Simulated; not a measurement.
# Calculated records

```
! title: ScBi (Fm-3m): the cell at rest
! method: DFT PBEsol, scalar-relativistic, plane waves, PAW; PAW set soft_1
! program: unnamed code
! settings of one run: cutoff 420 eV, 12×12×12 k-mesh, Methfessel-Paxton occupations, smearing width 0.2 eV, PAW set soft 1
! cost: 3 runs, 9 s in all on 4 threads of Arm Neoverse V1, shared host (the runs of this entry)
! notes: Spin-orbit coupling is left out, which can matter for the heavy elements here. The PAW files were made for PBE and serve the other functionals too.
! space group after relaxation (within 0.01 Å): Fm-3m
! lattice constant a: 5.941 Å
! lattice constant b: 5.941 Å
! lattice constant c: 5.941 Å
! volume per atom: 26.2 Å³
CELL_PARAMETERS angstrom
0.00000 2.97040 2.97040
2.97040 0.00000 2.97040
2.97040 2.97040 0.00000
ATOMIC_POSITIONS crystal
Sc 0.50000 0.50000 0.50000
Bi 0.00000 0.00000 0.00000
```

[Logs are printed without paths, hosts, clocks, repeated set-up lines and the standing remarks that a program may print on its own settings, such as how far it seeks lower states.]

[Hosts, paths, dates, database ids (printed as entryN), source tags and the programs' standing remarks are cut or masked in the printed files.]
